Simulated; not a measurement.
# The self-interstitial O_i (6-fold void) in HfO2 (P2_1/c) at charge −1

Aim: the structure, spin and electronic states of O_i (6-fold void) in HfO2 (P2_1/c) with charge −1. The model is a cell of 96 host atoms with 1 O put in.

Main program and level: unnamed code; plane-wave PAW DFT, r2SCAN; relaxation and single points of a defect supercell at fixed charge in a uniform background.

## (1) Starting point

The cell holds 97 atoms: 32 Hf and 65 O. Its edges and angles: a = 10.229 Å, b = 10.363 Å, c = 10.593 Å, α = 90.0°, β = 99.5°, γ = 90.0°. It derives from HfO2 (space group P2_1/c). Nearest the centre at fractional (0.435, 0.235, 0.483): O97 at 0.00 Å, O11 at 2.00 Å, Hf15 at 2.02 Å, O19 at 2.02 Å, O60 at 2.04 Å, O22 at 2.13 Å, O69 at 2.21 Å, O5 at 2.58 Å. The cell carries charge −1.

The host's dielectric constants go in as inputs: principal values (4.69, 5.07, 5.10) for the electrons alone, principal values (14.94, 18.84, 20.97) with the ions, from a response run on this crystal (DFPT, PBEsol) at that run's own cell.

The cell's shortest repeat is 10.2 Å.

Spin is on, and the cell's moment is fixed at 1 μB.

## (2) Relaxation, r2SCAN

Each atom starts 0.05 Å or so off its site in a random direction. Forces are taken at one point at (¼, ¼, ¼). The cell holds 1 electron more than the neutral one, with a uniform background that keeps it neutral on the whole. The electron count is odd, so at least one spin is unpaired; this run locks the moment at 1 μB.

Contents of qm1_M1.relax/input.yaml:

```yaml
crystal:
  lattice:
    - [5.1147261, 0.0, 0.00439019]
    - [0.0, 5.18131446, 0.0]
    - [-0.87521973, 0.0, 5.22383692]
  atoms:
    - { symbol: Hf, position: [0.27617736, 0.45817268, 0.70826145] }
    - { symbol: Hf, position: [0.72382264, 0.95817268, 0.79173855] }
    - { symbol: Hf, position: [0.72382264, 0.54182732, 0.29173855] }
    - { symbol: Hf, position: [0.27617736, 0.04182732, 0.20826145] }
    - { symbol: O, position: [0.44799702, 0.74237159, 0.97842199] }
    - { symbol: O, position: [0.55200298, 0.24237159, 0.52157801] }
    - { symbol: O, position: [0.55200298, 0.25762841, 0.02157801] }
    - { symbol: O, position: [0.44799702, 0.75762841, 0.47842199] }
    - { symbol: O, position: [0.06994267, 0.3334755, 0.34426316] }
    - { symbol: O, position: [0.93005733, 0.8334755, 0.15573684] }
    - { symbol: O, position: [0.93005733, 0.6665245, 0.65573684] }
    - { symbol: O, position: [0.06994267, 0.1665245, 0.84426316] }
  supercell: [2, 2, 2]
  defects:
    - { interstitial: { symbol: O, position: [0.434648, 0.235182, 0.483403] } }
total_charge: -1
basis:
  ecutwfc: 500
  xc_grid: 2
hamiltonian:
  xc: r2scan
  pseudopotentials: { kind: paw, paw: { folder: soft_1 } }
kpoints:
  mp_grid: { grid: [1, 1, 1], shift: [0.25, 0.25, 0.25] }
magnetization:
  spin_polarized: true
  initial_magnetization: 1
  spin_locking: { lock_magnetization: hard }
scf:
  occupations: { method: fixed }
  max_iter: 100
output:
  forces: true
  charged_corrections:
    epsilon: [[5.04, 0.0, 0.14], [0.0, 5.07, 0.0], [0.14, 0.0, 4.75]]
    static_epsilon: [[20.65, 0.0, 1.35], [0.0, 18.84, 0.0], [1.35, 0.0, 15.26]]
relax:
  f_tol: 0.02
  max_steps: 80
  random_displacement: { amplitude: 0.05, seed: 5898 }
checkpoint:
  write: "../qm1_M1.relax.run"
  compress: false
  write_wavefunctions: true
  write_every: 100000
```

The run is started by

```
dft run input.yaml --threads 5 --pin off --max-ram 37683MiB --backend cuda --events-out ev --progress --plain --runs-dir out
```

Numbers of over 12 decimals in the logs are rounded to 6 here.

The program printed:

```text
[... repeated set-up lines and file paths are left out, and long positions are rounded to six places ...]
Warning: This run holds its total moment fixed (magnetization.spin_locking.lock_magnetization: hard) and mixes its density by anderson or broyden (scf.mixing.algorithm, typed or taken by auto). [...]
Engine: dft, x86_64-unknown-linux-gnu
Pseudopotentials: kind: paw
Pseudopotential: Hf, paw, valence charge 26, recommended cutoff 500 eV (meta_gga), soft_1/Hf.paw
Pseudopotential: O, paw, valence charge 6, recommended cutoff 500 eV (meta_gga), soft_1/O.paw
Functional definition: r2SCAN
  parameter k0 = 0.174
  parameter k1 = 0.065
  parameter a1 = 4.9479
  exchange = r2scan_x(k0 = k0, k1 = k1, a1 = a1)
  correlation = r2scan_c
device memory: the entry about to start is reckoned to put 11.6 GiB on a device that reports 78.0 GiB free
GPU FFT provider: cuFFT
GPU libraries: cuBLAS 13.8.2, cuFFT 12.4.0, cuSOLVER 12.3.4
Crystal: 97 atoms, lattice volume = 1107.655 Å³
Basis set: ecut = 500 eV, 28081 PW (Γ), exchange–correlation on 150×160×160 points (8 copies of the dense FFT grid, shifted against one another)
Bands: 735, of which v1, the nominal top of the filled ones, is band 612 counted from 1 (611 counted from 0)
Symmetry: 1 space group operations
k-points: 1
Non-local potential: Hf, projectors of the file, l = 0: 3, l = 1: 2, l = 2: 2, l = 3: 3
Non-local potential: O, projectors of the file, l = 0: 2, l = 1: 2, l = 2: 1
PAW form: soft (Blöchl's): semilocal exchange-correlation on the pseudo side does not see the compensation charge
PAW frozen core: Hf, regenerated for the run's functional (the file was generated under x = pbe(κ = 0.804, μ = 0.219515), c = pbe(β = 0.066725))
PAW frozen core: O, regenerated for the run's functional (the file was generated under x = pbe(κ = 0.804, μ = 0.219515), c = pbe(β = 0.066725))
PAW one-centre angular grid: Hf, 974 points (default); XC on 224 Gauss nodes
PAW one-centre angular grid: O, 302 points (default); XC on 160 Gauss nodes
Initial density: superposition of atomic densities (chi_scale 0.1, normalization cell, long waves kept (reshape's long-wave potential 0.33 eV rms))
Starting moments: Σ|m| = 1 μB on 97 of 97 sites
Initial wavefunctions: pseudopotential atomic-orbital guess
GPU buffer pool allocated for 480000 grid points (all kernels)
GPU transforms: local potential: pruned to the plane-wave sphere, on 75×75×80; band sums: pruned to the plane-wave sphere, on 75×80×80
Functional: x = r2scan, c = r2scan; τ floored in thin density (d = 2e-4 eV/Å³)
SCF iter   1: F=—  HF=-540622.275019 eV  |F-HF|=—  |Δ(HF+E_count)|=         —  Δρ=5.06e-2 (↑4.77e-2 ↓5.06e-2)  dr2=1.18e2  dr2_τ=1.55e0  dr2_m=1.24e-1  M=1.000 μB ∫|m|=1.025 μB  β_m=1.20  ethr=3.10e-3  ⟨swp⟩=4.0  Hψ=3969  notcnv=0  defer=236
preconditioner: auto → Resta (q_TF=auto, 2.774 Å⁻¹)  ε∞=4.6  [insulator: Δε(μ)=0.089 eV  Ē_g=19.956 eV  n_scr=414 (ndim 8)  ℏωp=38.0 eV  f_vac=0.008  ε∞_Penn≈4.6]
spin=Collinear: Resta preconditioning applied to the charge; magnetization (m = ρ↑ − ρ↓) channel mixes plain (no charge-response kernel on spin).
SCF iter   2: F=—  HF=-540614.885342 eV  |F-HF|=—  |Δ(HF+E_count)|=    7.39e0  Δρ=3.34e-2 (↑3.34e-2 ↓3.22e-2)  dr2=3.62e1  dr2_τ=8.11e-1  dr2_m=4.39e-1  M=1.000 μB ∫|m|=1.113 μB  β_m=1.20  ethr=3.10e-3  ⟨swp⟩=4.5  Hψ=2552  notcnv=0  defer=239  κ⁻¹=1.0e0(r=1)
SCF iter   3: F=—  HF=-540613.743042 eV  |F-HF|=—  |Δ(HF+E_count)|=    1.14e0  Δρ=2.33e-2 (↑2.33e-2 ↓2.31e-2)  dr2=1.92e1  dr2_τ=2.79e-1  dr2_m=4.46e-2  M=1.000 μB ∫|m|=1.158 μB  β_m=1.20  ethr=2.96e-3  ⟨swp⟩=2.5  Hψ=2479  notcnv=0  defer=240  κ⁻¹=4.0e-2(r=2)
SCF iter   4: F=—  HF=-540612.637859 eV  |F-HF|=—  |Δ(HF+E_count)|=    1.11e0  Δρ=9.75e-3 (↑9.75e-3 ↓7.84e-3)  dr2=2.96e0  dr2_τ=5.63e-2  dr2_m=9.69e-2  M=1.000 μB ∫|m|=1.266 μB  β_m=1.20  ethr=1.57e-3  ⟨swp⟩=2.0  Hψ=2555  notcnv=0  defer=240  κ⁻¹=7.7e-3(r=3)
SCF iter   5: F=—  HF=-540612.777025 eV  |F-HF|=—  |Δ(HF+E_count)|=   1.39e-1  Δρ=4.68e-3 (↑4.68e-3 ↓4.57e-3)  dr2=6.86e-1  dr2_τ=1.24e-2  dr2_m=2.71e-3  M=1.000 μB ∫|m|=1.208 μB  β_m=1.20  ethr=2.42e-4  ⟨swp⟩=2.5  Hψ=2873  notcnv=0  defer=240  κ⁻¹=3.8e-3(r=4)
SCF iter   6: F=—  HF=-540612.928584 eV  |F-HF|=—  |Δ(HF+E_count)|=   1.52e-1  Δρ=2.87e-3 (↑2.84e-3 ↓2.87e-3)  dr2=2.61e-1  dr2_τ=4.64e-3  dr2_m=1.25e-3  M=1.000 μB ∫|m|=1.176 μB  β_m=1.20  ethr=5.61e-5  ⟨swp⟩=4.5  Hψ=2092  notcnv=0  defer=243  κ⁻¹=5.5e-4(r=5)
SCF iter   7: F=—  HF=-540613.020796 eV  |F-HF|=—  |Δ(HF+E_count)|=   9.22e-2  Δρ=1.39e-3 (↑1.39e-3 ↓1.35e-3)  dr2=6.61e-2  dr2_τ=1.42e-3  dr2_m=2.39e-4  M=1.000 μB ∫|m|=1.172 μB  β_m=1.20  ethr=2.14e-5  ⟨swp⟩=2.5  Hψ=2856  notcnv=0  defer=243  κ⁻¹=1.1e-4(r=6)
SCF iter   8: F=—  HF=-540613.005911 eV  |F-HF|=—  |Δ(HF+E_count)|=   1.49e-2  Δρ=5.02e-4 (↑4.96e-4 ↓5.02e-4)  dr2=8.45e-3  dr2_τ=1.72e-4  dr2_m=7.70e-5  M=1.000 μB ∫|m|=1.171 μB  β_m=1.20  ethr=5.40e-6  ⟨swp⟩=3.0  Hψ=2078  notcnv=0  defer=243  κ⁻¹=5.0e-5(r=7)
SCF iter   9: F=—  HF=-540613.010810 eV  |F-HF|=—  |Δ(HF+E_count)|=   4.90e-3  Δρ=3.11e-4 (↑3.11e-4 ↓3.09e-4)  dr2=2.30e-3  dr2_τ=9.59e-5  dr2_m=5.41e-6  M=1.000 μB ∫|m|=1.174 μB  β_m=1.20  ethr=6.91e-7  ⟨swp⟩=3.0  Hψ=2579  notcnv=0  defer=243  κ⁻¹=3.7e-6(r=8)
SCF iter  10: F=—  HF=-540613.017203 eV  |F-HF|=—  |Δ(HF+E_count)|=   6.39e-3  Δρ=1.77e-4 (↑1.77e-4 ↓1.77e-4)  dr2=9.09e-4  dr2_τ=1.68e-5  dr2_m=4.50e-6  M=1.000 μB ∫|m|=1.174 μB  β_m=1.20  ethr=1.88e-7  ⟨swp⟩=2.0  Hψ=2457  notcnv=0  defer=243  κ⁻¹=7.9e-6(r=8)
SCF iter  11: F=—  HF=-540613.017863 eV  |F-HF|=—  |Δ(HF+E_count)|=   6.60e-4  Δρ=9.64e-5 (↑9.64e-5 ↓9.63e-5)  dr2=2.24e-4  dr2_τ=4.37e-6  dr2_m=1.55e-6  M=1.000 μB ∫|m|=1.174 μB  β_m=1.20  ethr=7.43e-8  ⟨swp⟩=2.5  Hψ=2459  notcnv=0  defer=243  κ⁻¹=6.1e-6(r=8)
SCF iter  12: F=—  HF=-540613.017838 eV  |F-HF|=—  |Δ(HF+E_count)|=   2.49e-5  Δρ=3.86e-5 (↑3.76e-5 ↓3.86e-5)  dr2=3.33e-5  dr2_τ=6.72e-7  dr2_m=3.57e-7  M=1.000 μB ∫|m|=1.173 μB  β_m=1.20  ethr=1.84e-8  ⟨swp⟩=2.0  Hψ=2245  notcnv=0  defer=243  κ⁻¹=6.8e-6(r=8)
SCF iter  13: F=—  HF=-540613.017878 eV  |F-HF|=—  |Δ(HF+E_count)|=   4.02e-5  Δρ=1.82e-5 (↑1.73e-5 ↓1.82e-5)  dr2=7.35e-6  dr2_τ=3.38e-7  dr2_m=6.51e-8  M=1.000 μB ∫|m|=1.173 μB  β_m=1.20  ethr=8.18e-10  ⟨swp⟩=4.0  Hψ=4952  notcnv=0  κ⁻¹=1.3e-5(r=8)
SCF iter  14: F=-540613.017913 eV  HF=-540613.017908 eV  |F-HF|=5.22e-6  |Δ(HF+E_count)|=   2.96e-5  Δρ=9.68e-6 (↑9.68e-6 ↓8.88e-6)  dr2=1.86e-6  dr2_τ=5.40e-8  dr2_m=1.44e-8  M=1.000 μB ∫|m|=1.173 μB  ethr=6.01e-10  ⟨swp⟩=4.0  Hψ=4056  notcnv=0
SCF 1 converged in 14 iterations: F = -540613.017913 eV  dr2 = 1.86e-6
[...]
SCF iter   3: F=—  HF=-540618.850056 eV  |F-HF|=—  |Δ(HF+E_count)|=   7.05e-3  Δρ=5.33e-5 (↑5.13e-5 ↓5.33e-5)  dr2=4.39e-5  dr2_τ=1.04e-6  dr2_m=7.23e-8  M=1.000 μB ∫|m|=1.195 μB  β_m=1.20  ethr=7.91e-9  ⟨swp⟩=2.0  Hψ=2207  notcnv=0  defer=234  κ⁻¹=1.5e-2(r=2)
SCF iter   4: F=—  HF=-540618.850061 eV  |F-HF|=—  |Δ(HF+E_count)|=   5.18e-6  Δρ=1.78e-5 (↑1.78e-5 ↓1.59e-5)  dr2=4.81e-6  dr2_τ=1.14e-7  dr2_m=7.15e-8  M=1.000 μB ∫|m|=1.195 μB  β_m=1.20  ethr=3.59e-9  ⟨swp⟩=2.0  Hψ=2459  notcnv=0  defer=234  κ⁻¹=2.3e-3(r=3)
SCF iter   5: F=—  HF=-540618.850063 eV  |F-HF|=—  |Δ(HF+E_count)|=   1.65e-6  Δρ=9.58e-6 (↑9.44e-6 ↓9.58e-6)  dr2=2.03e-6  dr2_τ=3.18e-8  dr2_m=1.10e-8  M=1.000 μB ∫|m|=1.195 μB  β_m=1.20  ethr=3.93e-10  ⟨swp⟩=2.0  Hψ=2205  notcnv=0  defer=234  κ⁻¹=6.6e-4(r=4)
SCF iter   6: F=—  HF=-540618.850063 eV  |F-HF|=—  |Δ(HF+E_count)|=   4.88e-7  Δρ=4.24e-6 (↑4.23e-6 ↓4.24e-6)  dr2=5.38e-7  dr2_τ=8.37e-9  dr2_m=5.90e-9  M=1.000 μB ∫|m|=1.195 μB  β_m=1.20  ethr=1.66e-10  ⟨swp⟩=2.0  Hψ=2207  notcnv=0  defer=234  κ⁻¹=2.4e-4(r=5)
SCF iter   7: F=—  HF=-540618.850064 eV  |F-HF|=—  |Δ(HF+E_count)|=   7.35e-8  Δρ=1.99e-6 (↑1.48e-6 ↓1.99e-6)  dr2=6.91e-8  dr2_τ=1.92e-9  dr2_m=4.94e-9  M=1.000 μB ∫|m|=1.195 μB  β_m=1.20  ethr=8.18e-12  ⟨swp⟩=3.0  Hψ=5223  notcnv=0  κ⁻¹=3.2e-5(r=6)
SCF iter   8: F=-540618.850064 eV  HF=-540618.850064 eV  |F-HF|=1.89e-8  |Δ(HF+E_count)|=   1.51e-8  Δρ=1.24e-6 (↑1.22e-6 ↓1.24e-6)  dr2=2.64e-8  dr2_τ=5.88e-10  dr2_m=1.75e-10  M=1.000 μB ∫|m|=1.195 μB  ethr=5.65e-12  ⟨swp⟩=3.0  Hψ=3924  notcnv=0
SCF 12 converged in 8 iterations: F = -540618.850064 eV  dr2 = 2.64e-8
relax step  12: F+E_penalty+E_count = -540618.85006357 eV  Δ(F+E_penalty+E_count) = -4.240e-5 eV  max|allowed force component| = 1.229e-2 eV/Å  Δτ_max = 0.0054 Å  (8 SCF iters, accepted)
NSCF: frozen V_eff on 1 k-points
the band table was solved once a step of the walk had ended and its energy, with any forces and stress, was formed, with the checks that follow a solve (6054 applications of the Hamiltonian). They found nothing against the state; [...]
iter 1 solved again at ethr=2.16e-12 eV; its pass at ethr=3.10e-3 eV (dr2=2.65e-8 eV) is discarded
SCF iter   1: F=—  HF=-540618.850064 eV  |F-HF|=—  |Δ(HF+E_count)|=         —  Δρ=1.24e-6 (↑1.22e-6 ↓1.24e-6)  dr2=2.64e-8  dr2_τ=5.88e-10  dr2_m=1.76e-10  M=1.000 μB ∫|m|=1.195 μB  β_m=1.20  ethr=2.16e-12  ⟨swp⟩=2.0  Hψ=5305  notcnv=0
SCF iter   2: F=-540618.850064 eV  HF=-540618.850064 eV  |F-HF|=1.19e-8  |Δ(HF+E_count)|=   1.11e-8  Δρ=9.48e-7 (↑9.48e-7 ↓9.45e-7)  dr2=1.58e-8  dr2_τ=3.17e-10  dr2_m=4.62e-12  M=1.000 μB ∫|m|=1.195 μB  ethr=2.16e-12  ⟨swp⟩=3.0  Hψ=3924  notcnv=0
SCF 13 converged in 2 iterations: F = -540618.850064 eV  dr2 = 1.58e-8
NSCF: frozen V_eff on 1 k-points
the band table was solved once a step of the walk had ended and its energy, with any forces and stress, was formed, with the checks that follow a solve (4477 applications of the Hamiltonian). They found nothing against the state; [...]
SCF converged after 2 iterations
Stability not checked: this state was not tested for a lower state beside it, because the mixer in use, unlike msr1, does not test its closes by its own steps (another_mixer; see scf.mixing.algorithm and scf.lower_state_search)
Magnetization: 1.0000 μB (612.0000 up, 611.0000 down)
Absolute magnetization: 1.1965 μB (∫|ρ↑−ρ↓|, with the PAW one-centre terms)
Spin contamination: 0.0091 ħ² per cell (⟨S²⟩ above its minimum at these occupations)
Per-site moments (μB) at R_I (Å): [(-0.000114483, 0.846403), (-0.00497443, 0.848489), (-9.517936571394222e-5, 0.841526), [... 94 left out ...]
Free energy (F): -540618.850064 eV
Harris-Foulkes:  -540618.850064 eV  (|F-HF|=1.19e-8)
Internal energy: -540618.850064 eV  (E = F + TS)
E sigma→0 (E₀):  -540618.850064 eV
Fermi energy:    13.042225 (↑ 12.945573, ↓ 13.042225) eV
--- Per-component energies (eV) ---
  E_band       = -2115.867443
  E_kinetic    = 24056.462132
  E_local      = -236058.218600  (includes V_loc(G=0)·N_el)
  E_nonlocal   = 5330.622276
  E_hartree    = 112239.632716
  E_xc         = -12714.916347
  E_vxc        = -15665.708974  (∫ρ·V_xc dr)
  E_paw        = -257874.542255  (= ΣΔE_a)
  E_vpaw       = -5125.709441  (= ΣTr[D̂ρ^β])
  E_aug_tail   = 0.020265  (compensation charges beyond the density's cutoff)
  E_vtau       = 867.400070  (kinetic-family band-sum trace: ∫τ·v_τ [+ j·A + Jᵃ·Aᵃ] dr)
  E_ewald      = -175606.123808
  E_core_change = 8.213559  (= ΣΔE_core)
  E_smearing   = -0.000000  (= −TS)
  E_closure    = -0.000000  (closes the sum)
  E_deformation_potential = -22.278722  (in the stress; not in F)
  Σ components = -540618.850064   (vs F -540618.850064, Δ=0.00e0)
--- Forces (eV/Å), atoms counted from 1 ---
  atom   1  Hf    -0.00019346    -0.00215289    -0.00059037
  atom   2  Hf     0.00258421    -0.00400471     0.00315436
  [... 2 atoms left out ...]
  atom   5  O      0.00170630     0.00012148    -0.00051794
  [... 5 atoms left out ...]
  atom  11  O      0.00071133    -0.00191448    -0.00756030
  [... 3 atoms left out ...]
  atom  15  Hf     0.00486612     0.00103238     0.00902910
  [... 3 atoms left out ...]
  atom  19  O      0.00107855     0.00170170     0.00006079
  [... 2 atoms left out ...]
  atom  22  O     -0.00195597     0.00044478    -0.00008774
  [... 26 atoms left out ...]
  atom  49  Hf     0.00255248    -0.00223138    -0.00899902
  [... 10 atoms left out ...]
  atom  60  O      0.00018732     0.00545203     0.00138133
  [... 8 atoms left out ...]
  atom  69  O     -0.00013139    -0.00000453     0.00157578
  [... 27 atoms left out ...]
  atom  97  O     -0.01230913    -0.00149562     0.00787268
  max |Σ_I F_I| component: 1.56e-3 eV/Å
--- Charged-cell corrections in eV (Makov–Payne, q = -1.000 e, ε = [[20.650, 0.000, 1.350], [0.000, 18.840, 0.000], [1.350, 0.000, 15.260]]) ---
  F (periodic)     = -540618.850064  (uncorrected; the corrections below are reported, never added to it)
  E_corr1          = +0.108513  (monopole, q²α_M/2ε̄L, of the cell on which ε is isotropic)
  F Makov-Payne    = -540618.741550  (F + E_corr1; no measured alignment; for a localised charge, not one spread in a band: unchecked)
  no potential alignment in this run, which stands beside a crystal: run the host's input off dft write-host-input, and read the two finished runs by dft place-levels (neither reads a slab, a wire or a sheet, whose cell leaves a vacuum)
--- Band table (eV) ---
  k-point 0 ↑: bands = ["-49.4088", "-49.3595", "-49.3414", "-49.3378", [... 727 left out ...] "21.9699", "21.9904", "22.0487", "22.1291"]
  k-point 0 ↓: bands = ["-49.4117", "-49.3596", "-49.3443", "-49.3380", [... 727 left out ...] "21.9746", "21.9998", "22.0544", "22.1327"]
--- Relaxed structure (12 steps of the walk, 11 accepted, 0 SCFs on fresh bases) ---
  F+E_penalty+E_count = -540618.85006357 eV   max|allowed force component| = 1.229e-2 eV/Å
  atoms:
    - { symbol: Hf, position: [0.139240, 0.227179, 0.354997] }
    - { symbol: Hf, position: [0.369728, 0.470739, 0.399499] }
    [... 2 atoms left out ...]
    - { symbol: O, position: [0.219882, 0.371627, 0.488262] }
    [... 5 atoms left out ...]
    - { symbol: O, position: [0.480659, 0.375052, 0.283257] }
    [... 3 atoms left out ...]
    - { symbol: Hf, position: [0.367900, 0.265624, 0.640564] }
    [... 3 atoms left out ...]
    - { symbol: O, position: [0.271117, 0.122831, 0.509499] }
    [... 2 atoms left out ...]
    - { symbol: O, position: [0.454764, 0.445857, 0.602323] }
    [... 26 atoms left out ...]
    - { symbol: Hf, position: [0.620706, 0.238831, 0.358038] }
    [... 10 atoms left out ...]
    - { symbol: O, position: [0.537680, 0.073574, 0.417804] }
    [... 8 atoms left out ...]
    - { symbol: O, position: [0.534600, 0.151683, 0.682887] }
    [... 27 atoms left out ...]
    - { symbol: O, position: [0.463323, 0.289885, 0.481490] }
```

The job ended after 55 s (1 × NVIDIA H100 80GB HBM3 with 5 threads of AMD EPYC 7R13 (Zen 3), shared host; peak memory 4.3 GiB).

Step by step:

| step | energy less that of the first step (eV) | largest force component (eV/Å) |
| --- | --- | --- |
| 1 | 0.0000 | 3.9155 |
| 2 | -3.9081 | 1.6711 |
| 3 | -4.9390 | 0.7279 |
| 4 | -5.3956 | 0.6771 |
| 5 | -5.7393 | 0.2952 |
| 6 | -5.7223 | 0.9142 |
| 7 | -5.8116 | 0.1204 |
| 8 | -5.8287 | 0.0788 |
| 9 | -5.8311 | 0.0468 |
| 10 | -5.8319 | 0.0502 |
| 11 | -5.8321 | 0.0222 |
| 12 | -5.8322 | 0.0123 |

Relaxation step 6 was tried and not accepted.

The atoms that moved most (Å, from the sites as typed, ahead of the random displacement, the mean shift of all atoms taken out):

| atom | dx | dy | dz | length |
| --- | --- | --- | --- | --- |
| O11 | 0.235 | 0.435 | -0.468 | 0.681 |
| O97 | 0.294 | 0.568 | -0.022 | 0.640 |
| O22 | -0.151 | 0.303 | 0.253 | 0.423 |
| O10 | 0.086 | -0.114 | -0.248 | 0.286 |
| Hf49 | -0.188 | 0.103 | 0.039 | 0.217 |
| O69 | -0.026 | -0.154 | 0.110 | 0.191 |
| Hf2 | 0.071 | -0.085 | 0.036 | 0.116 |
| O60 | 0.032 | -0.099 | -0.047 | 0.114 |

The largest force component ends at 0.0123 eV/Å, within the tolerance of 0.02 eV/Å. The energy fell by 5.83 eV, counted from the randomly displaced start.

Neighbours of O97 at the end:

| atom | distance (Å) |
| --- | --- |
| O22 | 2.073 |
| Hf15 | 2.097 |
| Hf2 | 2.216 |
| Hf49 | 2.297 |
| O11 | 2.311 |
| O60 | 2.495 |
| O69 | 2.573 |
| O5 | 2.643 |
| O19 | 2.673 |

(Part 1 of 2 ends here.)

[Logs are printed without paths, hosts, clocks, repeated set-up lines and the standing remarks that a program may print on its own settings, such as how far it seeks lower states.]

[Hosts, paths, dates, database ids (printed as entryN), source tags and the programs' standing remarks are cut or masked in the printed files.]

[A defect's name tells the site on which it was built; relaxed atoms can leave that site.]

[For some hosts the program warned that the k-mesh of the response run may be too coarse for force constants and the static dielectric constant; such warnings are not shown here.]
